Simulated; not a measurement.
# Cu2Sb (Cuprostibite): the spin part of the Knight shift

Aim: the contact shift that conduction electrons give to the nuclei of Cu2Sb (Cuprostibite), and how far it is converged.

Program: an electronic-structure code. Level of theory: DFT, PBE, plane-wave PAW, default files (PAW set soft_2), collinear spin, scalar-relativistic. Results are calculated unless marked as measured.

### Step 1. Set-up

The structure is tetragonal, space group P4/nmm (No. 129). The conventional cell has a = 4.001 Å, b = 4.001 Å, c = 6.104 Å, α = 90.00°, β = 90.00°, γ = 90.00°. Sb has 9 Cu at 2.62 to 2.83 Å nearest. Nearest to Cu lie 4 Cu at 2.59 Å and 5 Sb at 2.62 to 2.83 Å. Nearest to Cu lie 8 Cu at 2.59 to 2.83 Å and 4 Sb at 2.71 Å. Farther neighbours are not listed.

The cell is an entry of the Crystallography Open Database; it need not be the form that is stable at ambient conditions.

### Step 2. Applying a field to the spins

A field acting on the spins alone polarises the electrons at the Fermi level, and through exchange the cores. The spin density that this leaves at a nucleus gives the contact field (2μ₀/3) μB ρ_s, and its ratio to B is the isotropic contact shift K; the spin-dipolar anisotropy is not included. The field, 200 T, is far above laboratory fields so that the moment stands clear of numerical noise; it splits the spins by 23 meV, against a smearing of 100 meV. The net moment comes from states near the Fermi level, so the mesh must be dense.

Contents of input.yaml:

```yaml
crystal:
  lattice:
    - [4.0006, 0.0, 0.0]
    - [0.0, 4.0006, 0.0]
    - [0.0, 0.0, 6.1043]
  atoms:
    - { symbol: Sb, position: [0.0, 0.5, 0.3] }
    - { symbol: Sb, position: [0.5, 0.0, 0.7] }
    - { symbol: Cu, position: [0.0, 0.5, 0.73] }
    - { symbol: Cu, position: [0.5, 0.0, 0.27] }
    - { symbol: Cu, position: [0.5, 0.5, 0.0] }
    - { symbol: Cu, position: [0.0, 0.0, 0.0] }
kpoints:
  mp_grid: { grid: [9, 9, 6] }
scf:
  lower_state_search: "off"
  occupations: { method: fermi_dirac, width: 0.1 }
  convergence: { dr2_threshold: 1.0e-10 }
hamiltonian:
  xc: pbe
output:
  efg:
    contact_densities: true
    quadrupole_moments_barn: { Sb: -0.543, Cu: -0.22 }
  forces: false
  dos: { de: 0.02 }
  write_density: true
  write_potential: true
  elf: true
  volumetric_format: npy
magnetization:
  spin_polarized: true
  magnetic_field: 200
```

Run with:

```console
$ dft run input.yaml --threads 4 --pin off --max-ram 8192MiB --backend cpu --events-out ev --progress --plain --runs-dir out
```

Numbers of over 12 decimals in the logs are rounded to 6 here.

What it wrote:

```text
[a pick of lines, long numbers rounded; other set-up, energy and force rows are left out]
Functional definition: PBE
Basis set: ecut = 420 eV, 1901 PW (Γ)
Symmetry: 16 space group operations
k-points: 60 of 486
SCF iter   1: F=—  HF=-39471.983430 eV  |F-HF|=—  |Δ(HF+E_count)|=         —  Δρ=7.65e-2 (↑7.60e-2 ↓7.65e-2)  dr2=1.49e1  dr2_m=8.66e-5  M=0.022 μB ∫|m|=0.022 μB  β_m=1.00  ethr=3.10e-3  ⟨swp⟩=5.6  Hψ=27969  notcnv=0  defer=92
preconditioner: auto → Kerker (q_TF=auto, 2.766 Å⁻¹)  [metal: Δε(μ)=0.021 eV  Ē_g=15.036 eV  σ=0.100 eV  W_gap=0.05  n_scr=36 (ndim 8)  ℏωp=32.3 eV  f_vac=0.000  D(μ)=1.90/eV (n_scr^D=6)]
SCF iter   2: F=—  HF=-39467.774572 eV  |F-HF|=—  |Δ(HF+E_count)|=    4.21e0  Δρ=4.30e-2 (↑2.67e-2 ↓4.30e-2)  dr2=1.14e0  dr2_m=9.11e-1  M=3.020 μB ∫|m|=3.020 μB  ethr=3.10e-3  ⟨swp⟩=2.1  Hψ=15580  notcnv=0  defer=326
SCF iter   3: F=—  HF=-39469.878822 eV  |F-HF|=—  |Δ(HF+E_count)|=         —  Δρ=3.46e-2 (↑3.46e-2 ↓2.84e-2)  dr2=8.19e-1  dr2_m=7.48e-1  M=0.347 μB ∫|m|=0.358 μB  β_m=0.30  ethr=1.08e-3  ⟨swp⟩=2.1  Hψ=9621  notcnv=0  defer=293
SCF iter   4: F=—  HF=-39469.716919 eV  |F-HF|=—  |Δ(HF+E_count)|=   1.62e-1  Δρ=3.35e-2 (↑3.35e-2 ↓1.53e-2)  dr2=9.44e-1  dr2_m=3.92e-1  M=0.256 μB ∫|m|=0.266 μB  β_m=0.30  ethr=7.72e-4  ⟨swp⟩=2.0  Hψ=10917  notcnv=0  defer=293
SCF iter   5: F=—  HF=-39469.687303 eV  |F-HF|=—  |Δ(HF+E_count)|=   2.96e-2  Δρ=2.46e-2 (↑2.46e-2 ↓1.24e-2)  dr2=6.23e-1  dr2_m=2.10e-1  M=0.187 μB ∫|m|=0.196 μB  β_m=0.30  ethr=7.72e-4  ⟨swp⟩=1.1  Hψ=8725  notcnv=0  defer=268
SCF iter   6: F=—  HF=-39469.509928 eV  |F-HF|=—  |Δ(HF+E_count)|=   1.77e-1  Δρ=2.06e-2 (↑5.87e-3 ↓2.06e-2)  dr2=2.56e-1  dr2_m=1.13e-1  M=0.136 μB ∫|m|=0.144 μB  β_m=0.30  ethr=5.88e-4  ⟨swp⟩=2.1  Hψ=11793  notcnv=0  defer=276
SCF iter   7: F=—  HF=-39469.540072 eV  |F-HF|=—  |Δ(HF+E_count)|=   3.01e-2  Δρ=1.60e-2 (↑4.56e-3 ↓1.60e-2)  dr2=1.90e-1  dr2_m=5.98e-2  M=0.104 μB ∫|m|=0.110 μB  β_m=0.30  ethr=2.42e-4  ⟨swp⟩=1.0  Hψ=8729  notcnv=0  defer=322
SCF iter   8: F=—  HF=-39469.556694 eV  |F-HF|=—  |Δ(HF+E_count)|=   1.66e-2  Δρ=1.06e-2 (↑3.17e-3 ↓1.06e-2)  dr2=8.08e-2  dr2_m=3.16e-2  M=0.082 μB ∫|m|=0.087 μB  β_m=0.65  ethr=1.79e-4  ⟨swp⟩=1.1  Hψ=7374  notcnv=0  defer=322
SCF iter   9: F=—  HF=-39469.573213 eV  |F-HF|=—  |Δ(HF+E_count)|=         —  Δρ=5.98e-3 (↑5.98e-3 ↓5.73e-3)  dr2=9.66e-2  dr2_m=2.41e-5  M=0.016 μB ∫|m|=0.016 μB  β_m=0.65  ethr=7.62e-5  ⟨swp⟩=4.9  Hψ=17574  notcnv=0  defer=173
SCF iter  10: F=—  HF=-39469.598746 eV  |F-HF|=—  |Δ(HF+E_count)|=   2.55e-2  Δρ=9.43e-3 (↑9.29e-3 ↓9.43e-3)  dr2=1.90e-1  dr2_m=6.66e-6  M=0.018 μB ∫|m|=0.018 μB  β_m=0.45  ethr=7.62e-5  ⟨swp⟩=2.0  Hψ=16232  notcnv=0  defer=328  recentre
[...]
SCF iter  12: F=—  HF=-39469.552754 eV  |F-HF|=—  |Δ(HF+E_count)|=   4.43e-4  Δρ=5.53e-4 (↑5.41e-4 ↓5.53e-4)  dr2=9.83e-4  dr2_m=1.35e-6  M=0.018 μB ∫|m|=0.018 μB  β_m=0.59  ethr=1.52e-6  ⟨swp⟩=2.0  Hψ=10875  notcnv=0  defer=310
SCF iter  13: F=—  HF=-39469.552864 eV  |F-HF|=—  |Δ(HF+E_count)|=   1.10e-4  Δρ=3.97e-4 (↑3.73e-4 ↓3.97e-4)  dr2=3.98e-4  dr2_m=2.08e-7  M=0.019 μB ∫|m|=0.019 μB  β_m=0.60  ethr=9.27e-7  ⟨swp⟩=2.0  Hψ=10033  notcnv=0  defer=310
SCF iter  14: F=—  HF=-39469.552805 eV  |F-HF|=—  |Δ(HF+E_count)|=   5.88e-5  Δρ=1.09e-4 (↑1.01e-4 ↓1.09e-4)  dr2=7.75e-5  dr2_m=3.54e-8  M=0.019 μB ∫|m|=0.019 μB  β_m=0.80  ethr=3.76e-7  ⟨swp⟩=2.0  Hψ=8911  notcnv=0  defer=310
SCF iter  15: F=—  HF=-39469.552798 eV  |F-HF|=—  |Δ(HF+E_count)|=   6.30e-6  Δρ=4.90e-5 (↑4.73e-5 ↓4.90e-5)  dr2=1.33e-5  dr2_m=3.55e-9  M=0.019 μB ∫|m|=0.019 μB  β_m=0.74  ethr=7.31e-8  ⟨swp⟩=2.1  Hψ=10238  notcnv=0  defer=310
SCF iter  16: F=—  HF=-39469.552798 eV  |F-HF|=—  |Δ(HF+E_count)|=   2.27e-7  Δρ=1.28e-5 (↑1.28e-5 ↓1.24e-5)  dr2=5.80e-7  dr2_m=1.94e-10  M=0.019 μB ∫|m|=0.019 μB  β_m=0.73  ethr=1.26e-8  ⟨swp⟩=2.1  Hψ=10291  notcnv=0  defer=310
SCF iter  17: F=—  HF=-39469.552800 eV  |F-HF|=—  |Δ(HF+E_count)|=   1.58e-6  Δρ=1.96e-6 (↑1.96e-6 ↓1.84e-6)  dr2=1.43e-8  dr2_m=9.42e-11  M=0.019 μB ∫|m|=0.019 μB  β_m=0.87  ethr=5.47e-10  ⟨swp⟩=2.0  Hψ=10143  notcnv=0  defer=310
SCF iter  18: F=—  HF=-39469.552800 eV  |F-HF|=—  |Δ(HF+E_count)|=   8.13e-9  Δρ=1.93e-6 (↑1.92e-6 ↓1.93e-6)  dr2=1.36e-8  dr2_m=1.33e-12  M=0.019 μB ∫|m|=0.019 μB  β_m=0.93  ethr=1.35e-11  ⟨swp⟩=2.0  Hψ=10572  notcnv=0  defer=310
SCF iter  19: F=—  HF=-39469.552800 eV  |F-HF|=—  |Δ(HF+E_count)|=   1.03e-9  Δρ=4.68e-7 (↑4.64e-7 ↓4.68e-7)  dr2=4.90e-10  dr2_m=1.35e-13  M=0.019 μB ∫|m|=0.019 μB  β_m=0.97  ethr=1.28e-11  ⟨swp⟩=2.0  Hψ=9360  notcnv=0  defer=310
SCF iter  20: F=—  HF=-39469.552800 eV  |F-HF|=—  |Δ(HF+E_count)|=  1.75e-10  Δρ=4.87e-7 (↑4.85e-7 ↓4.87e-7)  dr2=6.07e-10  dr2_m=3.98e-15  M=0.019 μB ∫|m|=0.019 μB  β_m=0.97  ethr=1.00e-12  ⟨swp⟩=1.4  Hψ=9722  notcnv=0  defer=310
SCF iter  21: F=-39469.552800 eV  HF=-39469.552800 eV  |F-HF|=0.00e0  |Δ(HF+E_count)|=  1.24e-10  Δρ=7.39e-8 (↑7.39e-8 ↓7.39e-8)  dr2=1.51e-11  dr2_m=4.56e-15  M=0.019 μB ∫|m|=0.019 μB  ethr=1.00e-12  ⟨swp⟩=7.0  Hψ=27033  notcnv=0
SCF converged after 21 iterations
Magnetization: 0.0187 μB (53.0093 up, 52.9907 down)
Absolute magnetization: 0.0187 μB (∫|ρ↑−ρ↓|, with the PAW one-centre terms)
Per-site moments (μB) at R_I (Å): [(0.00202502, 1.082750), (0.00202502, 1.082750), (0.00204471, 1.069134), (0.00204471, 1.069134), (0.00183113, 1.069134), (0.00183113, 1.069134)]
Free energy (F): -39469.552800 eV
Fermi energy:    14.846438 eV
--- PAW observables at the nuclei: V_zz in 10²¹ V/m², potentials from the cell's mean, atoms counted from 1 ---
  atom   1  Sb V_zz =    -8.131223   η = 0.0000   by run symmetry: allowed   C_q = +106.7604 MHz
            electrostatic potential = -8413.588465 V   contact ρ = 1350084.458985 e/Å³   contact ρ_s (e/Å³): all electrons +0.111990, valence +0.110554
  atom   2  Sb V_zz =    -8.131223   η = 0.0000   by run symmetry: allowed   C_q = +106.7604 MHz
            electrostatic potential = -8413.588465 V   contact ρ = 1350084.458985 e/Å³   contact ρ_s (e/Å³): all electrons +0.111990, valence +0.110554
  atom   3  Cu V_zz =    -0.854364   η = 0.0000   by run symmetry: allowed   C_q = +4.5449 MHz
            electrostatic potential = -3761.315951 V   contact ρ = 147557.199103 e/Å³   contact ρ_s (e/Å³): all electrons +0.019308, valence +0.023810
  atom   4  Cu V_zz =    -0.854364   η = 0.0000   by run symmetry: allowed   C_q = +4.5449 MHz
            electrostatic potential = -3761.315951 V   contact ρ = 147557.199103 e/Å³   contact ρ_s (e/Å³): all electrons +0.019308, valence +0.023810
  atom   5  Cu V_zz =    +0.962414   η = 0.0000   by run symmetry: allowed   C_q = -5.1196 MHz
            electrostatic potential = -3761.033153 V   contact ρ = 147556.734542 e/Å³   contact ρ_s (e/Å³): all electrons +0.013712, valence +0.017781
  atom   6  Cu V_zz =    +0.962414   η = 0.0000   by run symmetry: allowed   C_q = -5.1196 MHz
            electrostatic potential = -3761.033153 V   contact ρ = 147556.734542 e/Å³   contact ρ_s (e/Å³): all electrons +0.013712, valence +0.017781
--- Band table (eV; the first three rows and the last of 120) ---
  k-point 0 ↑: bands = ["-98.2977", "-98.2957", "-97.9846", "-97.9846", "-55.7268", "-55.7233", "-55.6556", "-55.6556", "-55.6402", "-55.6402", "-55.3698", "-55.3698", "-55.3695", "-55.3695", "-55.3638", "-55.3629", "-14.3900", "-14.3833", "-14.3824", "-14.3736", "-14.3639", "-14.3639", "-14.3618", "-14.3528", "-14.3480", "-14.3480", "2.5339", "4.9066", "8.1802", "10.1953", "10.4304", "10.4304", "10.6446", "10.7171", [...]
  k-point 1 ↑: bands = ["-98.2978", "-98.2957", "-97.9846", "-97.9846", "-55.7268", "-55.7233", "-55.6556", "-55.6556", "-55.6402", "-55.6402", "-55.3699", "-55.3699", "-55.3695", "-55.3695", "-55.3638", "-55.3629", "-14.3897", "-14.3832", "-14.3826", "-14.3737", "-14.3637", "-14.3637", "-14.3618", "-14.3527", "-14.3482", "-14.3482", "2.6357", "4.6292", "8.4263", "10.1543", "10.4271", "10.4271", "10.6466", "10.7398", [...]
  k-point 2 ↑: bands = ["-98.2977", "-98.2957", "-97.9846", "-97.9845", "-55.7268", "-55.7233", "-55.6556", "-55.6556", "-55.6402", "-55.6402", "-55.3699", "-55.3699", "-55.3695", "-55.3695", "-55.3637", "-55.3629", "-14.3893", "-14.3831", "-14.3830", "-14.3739", "-14.3632", "-14.3632", "-14.3617", "-14.3525", "-14.3486", "-14.3486", "2.9320", "4.0447", "8.9290", "9.8973", "10.4209", "10.4209", "10.6506", "10.7915",  [...]
  k-point 59 ↓: bands = ["-98.2718", "-98.2717", "-97.9594", "-97.9594", "-55.7006", "-55.7005", "-55.6324", "-55.6319", "-55.6142", "-55.6137", "-55.3453", "-55.3453", "-55.3444", "-55.3444", "-55.3375", "-55.3375", "-14.3619", "-14.3615", "-14.3453", "-14.3450", "-14.3432", "-14.3428", "-14.3269", "-14.3264", "-14.3263", "-14.3261", "5.2139", "5.2455", "8.8732", "9.1195", "9.5832", "9.9439", "10.3022", "10.4335", " [...]
```

Run time: 23 s. Hardware: 4 threads of Arm Neoverse V2, shared host; peak memory 0.85 GiB.

The moment is 0.0187 μB a cell, a spin susceptibility of 8.70 × 10⁻⁶ emu per mole of atoms. With 7.769 T for 1 e/Å³:

| site | nucleus | contact shift (ppm) | from valence states | rest (mostly cores) |
| --- | --- | --- | --- | --- |
| Sb | 121Sb | 4350 | 4290 | 56 |
| Cu(1) | 63Cu | 750 | 925 | -175 |
| Cu(2) | 63Cu | 533 | 691 | -158 |

The split depends on the files: semicore shells that they treat as valence count in the first part.

### Step 3. Is the response linear?

The shift is a ratio that holds only while the moment grows in step with the field, so the field is doubled.

input.yaml, as its differences from that of step 2:

```diff
@@ -25,9 +25,4 @@
   forces: false
-  dos: { de: 0.02 }
-  write_density: true
-  write_potential: true
-  elf: true
-  volumetric_format: npy
 magnetization:
   spin_polarized: true
-  magnetic_field: 200
+  magnetic_field: 400
```

What it wrote:

```text
[a pick of lines, long numbers rounded; other set-up, energy and force rows are left out]
[...]
Basis set: ecut = 420 eV, 1901 PW (Γ)
[... 1 set-up line as in the run before ...]
k-points: 60 of 486
[...]
SCF converged after 20 iterations
Magnetization: 0.0374 μB (53.0187 up, 52.9813 down)
Absolute magnetization: 0.0375 μB (∫|ρ↑−ρ↓|, with the PAW one-centre terms)
Per-site moments (μB) at R_I (Å): [(0.00405761, 1.082750), (0.00405761, 1.082750), (0.00409675, 1.069134), (0.00409675, 1.069134), (0.00366904, 1.069134), (0.00366904, 1.069134)]
Free energy (F): -39469.553125 eV
Fermi energy:    14.846470 eV
[...]
atom   1  Sb V_zz =    -8.128502   η = 0.0000   by run symmetry: allowed   C_q = +106.7246 MHz
[...]
atom   2  Sb V_zz =    -8.128502   η = 0.0000   by run symmetry: allowed   C_q = +106.7246 MHz
[...]
atom   3  Cu V_zz =    -0.853528   η = 0.0000   by run symmetry: allowed   C_q = +4.5404 MHz
[...]
atom   4  Cu V_zz =    -0.853528   η = 0.0000   by run symmetry: allowed   C_q = +4.5404 MHz
[...]
atom   5  Cu V_zz =    +0.961435   η = 0.0000   by run symmetry: allowed   C_q = -5.1144 MHz
[...]
atom   6  Cu V_zz =    +0.961435   η = 0.0000   by run symmetry: allowed   C_q = -5.1144 MHz
[...]
```

Run time: 19 s. Hardware: 4 threads; peak memory 0.79 GiB; 75 s of CPU time.

The moment goes from 0.0187 to 0.0374 μB, a factor of 2.00, and the shift of Sb from 4350 to 4360 ppm. The response is linear on all sites, to 3 % of the larger of shift and valence part or 3 ppm; the largest move is +5 ppm, on Sb.

### Step 4. Other settings

Each row names what differs in the settings from the first run, the PAW files staying the same unless named (PBE, default files (PAW set soft_2), mesh 9×9×6, fermi dirac smearing of 0.1 eV, cutoff 420 eV, 200 T). Shifts in ppm; times on 4 threads of Arm Neoverse V2, shared host.

| run | time | χ_s (10⁻⁶ emu/mol) | Sb | Cu(1) | Cu(2) |
| --- | --- | --- | --- | --- | --- |
| first run | 23 s | 8.70 | 4350 | 750 | 533 |
| mesh 11×11×7 | 28 s | 11.2 | 5170 | 715 | 574 |
| mesh 3×3×2 | 3.4 s | 7.88 | 6390 | 788 | 1750 |
| fermi dirac 0.15 eV | 21 s | 10.3 | 4950 | 889 | 566 |
| mesh 6×6×4 | 11 s | 11.5 | 4740 | 518 | 618 |

### Step 5. Results

```yaml
121sb_contact_shift: 4350 ppm
63cu_contact_shift_cu_1: 750 ppm
63cu_contact_shift_cu_2: 533 ppm
spin_susceptibility: 8.70 × 10⁻⁶ emu per mole of atoms
```

In words: The spin part of the Knight shift is 4350 ppm on Sb, 750 ppm on Cu(1) and 533 ppm on Cu(2) in the first run. For its size, with shifts under 60 ppm counted as 60, Cu(2) moves most with the settings. Widening the smearing to 0.15 eV changes the shift of Cu(2) by +6 %. The finer mesh 11×11×7 changes the shift of Cu(2) by +8 %; at least one site moves by over 5 %, so the first run is not converged in the mesh. Over the rows of this table on the first cell the shift spans 4350 to 6390 ppm on Sb, 518 to 889 ppm on Cu(1) and 533 to 1750 ppm on Cu(2). The orbital shift is left out; on d- and f-block metals such as Cu it can be large. Spin-orbit coupling is missing.

[Logs are printed without paths, hosts, clocks, repeated set-up lines and the standing remarks that a program may print on its own settings, such as how far it seeks lower states.]

[Hosts, paths, dates, database ids (printed as entryN), source tags and the programs' standing remarks are cut or masked in the printed files.]
